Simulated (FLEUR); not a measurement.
# Collinear magnetic orders of CeZn with FLEUR, part 3 of 3

Wanted: the moments of CeZn and the energy of each order that was tried.

FLEUR MaX-R8.1; PBE with U = 6 eV on Ce f; all-electron FLAPW, Dirac cores, scalar-relativistic bands.

So far, largest spin moment in the muffin-tin sphere (μB): step 2 (start 1: ferro +) 1.07; step 3 (start 2: antiferro q=(0,0,1/2) +-) 1.03; step 4 (order 3, typed as antiferro q=(0,1/2,1/2) +-) 1.03.

### 6. Spin–orbit coupling, moments along [001]

Level of this step: PBE with U = 6 eV on Ce f; all-electron FLAPW, Dirac cores, scalar-relativistic bands with spin-orbit coupling (FLEUR).

Spin–orbit coupling ties the spins to the lattice and lets orbital moments form.

A new self-consistent run of the start ferro +, with the moments along z. Here n_mmp_mat seeds f states of whole m by Hund's three rules. The k list default-1 (kpts.xml, not shown) is a Γ-centred 6×6×6 mesh.

inp.xml

```
<?xml version="1.0" encoding="UTF-8" standalone="no"?>
<fleurInput fleurInputVersion="0.39">
   <comment>
      CeZn
   </comment>
   <calculationSetup>
      <cutoffs Kmax="3.6" Gmax="10.8" GmaxXC="10.8" numbands="64"/>
      <scfLoop itmax="130" minDistance="0.0001" maxIterBroyd="15" imix="Anderson" alpha="0.05" precondParam="0.0" spinf="2.0" sdNocoIR="T"/>
      <coreElectrons ctail="T" frcor="F" kcrel="0" coretail_lmax="0"/>
      <xcFunctional name="pbe" relativisticCorrections="F"/>
      <magnetism jspins="2"/>
      <soc l_soc="T" theta="0.0" phi="0.0" spav="F"/>
      <expertModes spex="0" secvar="F"/>
      <geometryOptimization l_f="F" forcealpha="1.0" forcemix="BFGS" epsdisp="0.00001" epsforce="0.00001"/>
      <ldaU l_linMix="F" mixParam="0.05" spinf="1.0"/>
   </calculationSetup>
   <cell>
      <bzIntegration valenceElectrons="24.0" mode="hist" fermiSmearingEnergy="0.00293995">
         <kPointListSelection listName="default-1"/>
         <xi:include xmlns:xi="http://www.w3.org/2001/XInclude" href="kpts.xml"> </xi:include>
      </bzIntegration>
      <xi:include xmlns:xi="http://www.w3.org/2001/XInclude" href="sym.xml"> </xi:include>
      <bulkLattice scale="1.0">
         <bravaisMatrix>
            <row-1>    6.9919866610200003     0.0000000000000000     0.0000000000000000</row-1>
            <row-2>    0.0000000000000000     6.9919866610200003     0.0000000000000000</row-2>
            <row-3>    0.0000000000000000     0.0000000000000000     6.9919866610200003</row-3>
         </bravaisMatrix>
      </bulkLattice>
   </cell>
   <atomSpecies>
      <species name="Cerium (Ce1.000" element="Ce" atomicNumber="58">
         <mtSphere radius="2.8" gridPoints="925" logIncrement="0.014"/>
         <atomicCutoffs lmax="10" lnonsphr="8"/>
         <electronConfig flipSpins="F">
            <coreConfig>(1s1/2) (2s1/2) (2p1/2) (2p3/2) (3s1/2) (3p1/2) (3p3/2) (4s1/2) (3d3/2) (3d5/2) (4p1/2) (4p3/2) (4d3/2) (4d5/2)</coreConfig>
            <valenceConfig>(5s1/2) (5p1/2) (5p3/2) (6s1/2) (5d3/2) (5d5/2) (4f5/2) (4f7/2)</valenceConfig>
            <stateOccupation state="(5d3/2)" spinUp="0.2" spinDown="0.2"/>
            <stateOccupation state="(5d5/2)" spinUp="0.3" spinDown="0.3"/>
            <stateOccupation state="(4f5/2)" spinUp="0.4285714285714" spinDown="0.0"/>
            <stateOccupation state="(4f7/2)" spinUp="0.5714285714286" spinDown="0.0"/>
         </electronConfig>
         <energyParameters s="6" p="6" d="5" f="4"/>
         <ldaU l="3" U="6.0" J="0.0" l_amf="F"/>
         <lo type="SCLO" l="0" n="5" eDeriv="0"/>
         <lo type="SCLO" l="1" n="5" eDeriv="0"/>
      </species>
      <species name="Zinc (Zn)" element="Zn" atomicNumber="30">
         <mtSphere radius="2.8" gridPoints="925" logIncrement="0.014"/>
         <atomicCutoffs lmax="10" lnonsphr="8"/>
         <electronConfig flipSpins="F">
            <coreConfig>(1s1/2) (2s1/2) (2p1/2) (2p3/2) (3s1/2) (3p1/2) (3p3/2)</coreConfig>
            <valenceConfig>(4s1/2) (3d3/2) (3d5/2)</valenceConfig>
         </electronConfig>
         <energyParameters s="4" p="4" d="3" f="4"/>
      </species>
   </atomSpecies>
   <atomGroups>
      <atomGroup species="Cerium (Ce1.000">
         <relPos label="                   1">1.000/2.000 1.000/2.000 1.000/2.000</relPos>
         <force calculate="T" relaxXYZ="TTT"/>
      </atomGroup>
      <atomGroup species="Zinc (Zn)">
         <relPos label="                   2">.0000000000 .0000000000 .0000000000</relPos>
         <force calculate="T" relaxXYZ="TTT"/>
      </atomGroup>
   </atomGroups>
   <output dos="F" band="F" slice="F">
      <bandDOS minEnergy="-.5*Htr" maxEnergy="0.5*Htr" sigma="0.015" storeEVData="T"/>
      <plotting iplot="0" polar="F">
         <plot TwoD="T" vec1="  1.0  0.0  0.0" vec2="  0.0  1.0  0.0" vec3="  0.0  0.0  1.0" zero="  0.0  0.0  0.0" file="plot"/>
      </plotting>
      <moessbauerParams electricFieldGradient="F" isomerShift="F" coreHyperfine="F" valenceHyperfine="F"/>
   </output>
</fleurInput>
```

crystal.txt

```
CeZn
&input film=F cartesian=F /
3.70000000000  0.00000000000  0.00000000000
0.00000000000  3.70000000000  0.00000000000
0.00000000000  0.00000000000  3.70000000000
1.8897261246
1.0 1.0 1.0

2
58 0.50000000000  0.50000000000  0.50000000000 : 1.000
30 0.00000000000  0.00000000000  0.00000000000

&soc 0.0000000 0.0000000 /
&kpt div1=6 div2=6 div3=6 gamma=T /
```

Launch:

```sh
OMP_NUM_THREADS=1 inpgen -f crystal.txt > inpgen.log  # inp.xml is then edited as shown
OMP_NUM_THREADS=1 mpirun -n 4 fleur_MPI > fleur.log
```

Log:

```text
[banner, memory and clock lines left out]
Welcome to FLEUR        (www.flapw.de)
      MaX-Release 8.1          (www.max-centre.eu)

 ========== k-point set info ==========
 Selected k-point list: default-1
 k-point list type: mesh
 6 x 6 x 6
 Number of k points: 44

 [... set-up left out ...]
 Iteration:     1   Distance:      14.60839724 me/bohr^3
 Iteration:     2   Distance:      13.36405051 me/bohr^3
 Iteration:     3   Distance:       8.80754970 me/bohr^3
 Iteration:     4   Distance:       4.78350810 me/bohr^3
 Iteration:     5   Distance:       1.68073141 me/bohr^3
 Iteration:     6   Distance:       0.54121476 me/bohr^3
 Iteration:     7   Distance:       0.32484614 me/bohr^3
 Iteration:     8   Distance:       0.36556048 me/bohr^3
 Iteration:     9   Distance:       0.33410144 me/bohr^3
 Iteration:    10   Distance:       0.38964294 me/bohr^3
[... 21 iterations left out ...]
 Iteration:    32   Distance:       0.00087564 me/bohr^3
 Iteration:    33   Distance:       0.00083669 me/bohr^3
 Iteration:    34   Distance:       0.00076642 me/bohr^3
 Iteration:    35   Distance:       0.00086042 me/bohr^3
 Iteration:    36   Distance:       0.00070251 me/bohr^3
 Iteration:    37   Distance:       0.00049055 me/bohr^3
 Iteration:    38   Distance:       0.00024616 me/bohr^3
 Iteration:    39   Distance:       0.00015245 me/bohr^3
 Iteration:    40   Distance:       0.00012196 me/bohr^3
 Iteration:    41   Distance:       0.00002490 me/bohr^3

 ********************************************************************
 Run finished successfully
 Stop message:
   all done
 ********************************************************************

--- out.xml (last complete iteration) ---
<iteration numberForCurrentRun="   41" overallNumber="   41">
         [... left out ...]
         <bandgap value="0.0000000000" units="eV"/>
         <sumValenceSingleParticleEnergies value="-1.7903788640" units="Htr"/>
         <FermiEnergy value="0.3175445430" units="Htr"/>
         [... left out ...]
         <magneticMomentsInMTSpheres units="muBohr">
            <globalMagMoment atomType="1" vec="0.00000   0.00000   1.14993"/>
            <globalMagMoment atomType="2" vec="0.00000   0.00000   0.02725"/>
         </magneticMomentsInMTSpheres>
         <orbitalMomentsInMTSpheres units="muBohr">
            <globalMagMoment atomType="1" vec="0.00000   0.00000  -2.90144"/>
            <globalMagMoment atomType="2" vec="0.00000   0.00000   0.00451"/>
         </orbitalMomentsInMTSpheres>
         [... left out ...]
         <totalEnergy value="   -10661.4809601902" units="Htr">
            <sumOfEigenvalues value="    -6497.1047781950">
               <coreElectrons value="-6495.3143993310"/>
               <valenceElectrons value="-1.7903788640"/>
            </sumOfEigenvalues>
         [... left out ...]
            <freeEnergy value="-10661.4824938841"/>
            <extrapolationTo0K value="-10661.4817270371"/>
         </totalEnergy>
         [... left out ...]
         <ldaUDensityMatrixConvergence>
            <distance spin="1" distance="0.000000"/>
            <distance spin="2" distance="0.000000"/>
         </ldaUDensityMatrixConvergence>
         <densityConvergence units="me/bohr^3">
            <chargeDensity spin="1" distance="0.0000124910"/>
            <chargeDensity spin="2" distance="0.0000164341"/>
            <overallChargeDensity distance="0.0000248987"/>
            <spinDensity distance="0.0000152403"/>
         </densityConvergence>
      </iteration>
```

The job ended after 97 s (4 MPI ranks of Arm Neoverse V1, shared host; peak memory 0.33 GiB).

Numbers from this step:

| Item | Value |
| --- | --- |
| free energy | -290113.7181 eV |
| program's band gap on this mesh (in a metal only a level spacing) | 0 eV |
| magnetization | 1.371 μB |
| final state | ferromagnetic |
| largest moment | 1.150 μB |
| orbital moment along the spin | -2.901 μB |

Orbital moment in the sphere, along the spin axis by atom:

```csv
atom,"orbital moment in the sphere, along the spin axis (μB)"
Ce1,-2.90
Zn2,0.00
```

### 7. Results

| Property | Result |
| --- | --- |
| lowest state found | ferromagnetic (typed ferro +) |
| largest site spin moment | 1.07 μB |
| next finished state | antiferromagnetic, 0.392 meV a seeded atom higher |
| orbital moment on the atom of largest spin, along its spin (spin–orbit run) | -2.90 μB |
| spin plus orbital moment | Ce 1.75 μB |

The lowest state found is ferromagnetic, reached from the start ferro +, with moments up to 1.07 μB. The two lowest states lie so close that the mesh, the functional or spin–orbit coupling could swap them. The orbital moment is antiparallel to the spin, as Hund's third rule has it for a shell under half filled. The f shell was seeded by Hund's rules, so the run need not end in the lowest state; crystal-field states that mix several m can carry less. This is the lowest of 3 finished starts, no proof of the ground state. Open f shells have many stationary orbital fillings, so the state need not be the lowest, and spin-only moments miss the orbital part.

[Logs and program files are shortened in this print: banners, set-up blocks, solver, clock and traceback lines can be left out without a mark of their own.]

[Logs are printed without paths, hosts, clocks, repeated set-up lines and the standing remarks that a program may print on its own settings, such as how far it seeks lower states.]

[Hosts, paths, dates, database ids (printed as entryN), source tags and the programs' standing remarks are cut or masked in the printed files.]

[Where a cell is said to come from a database of computed structures, the database is the Materials Project.]
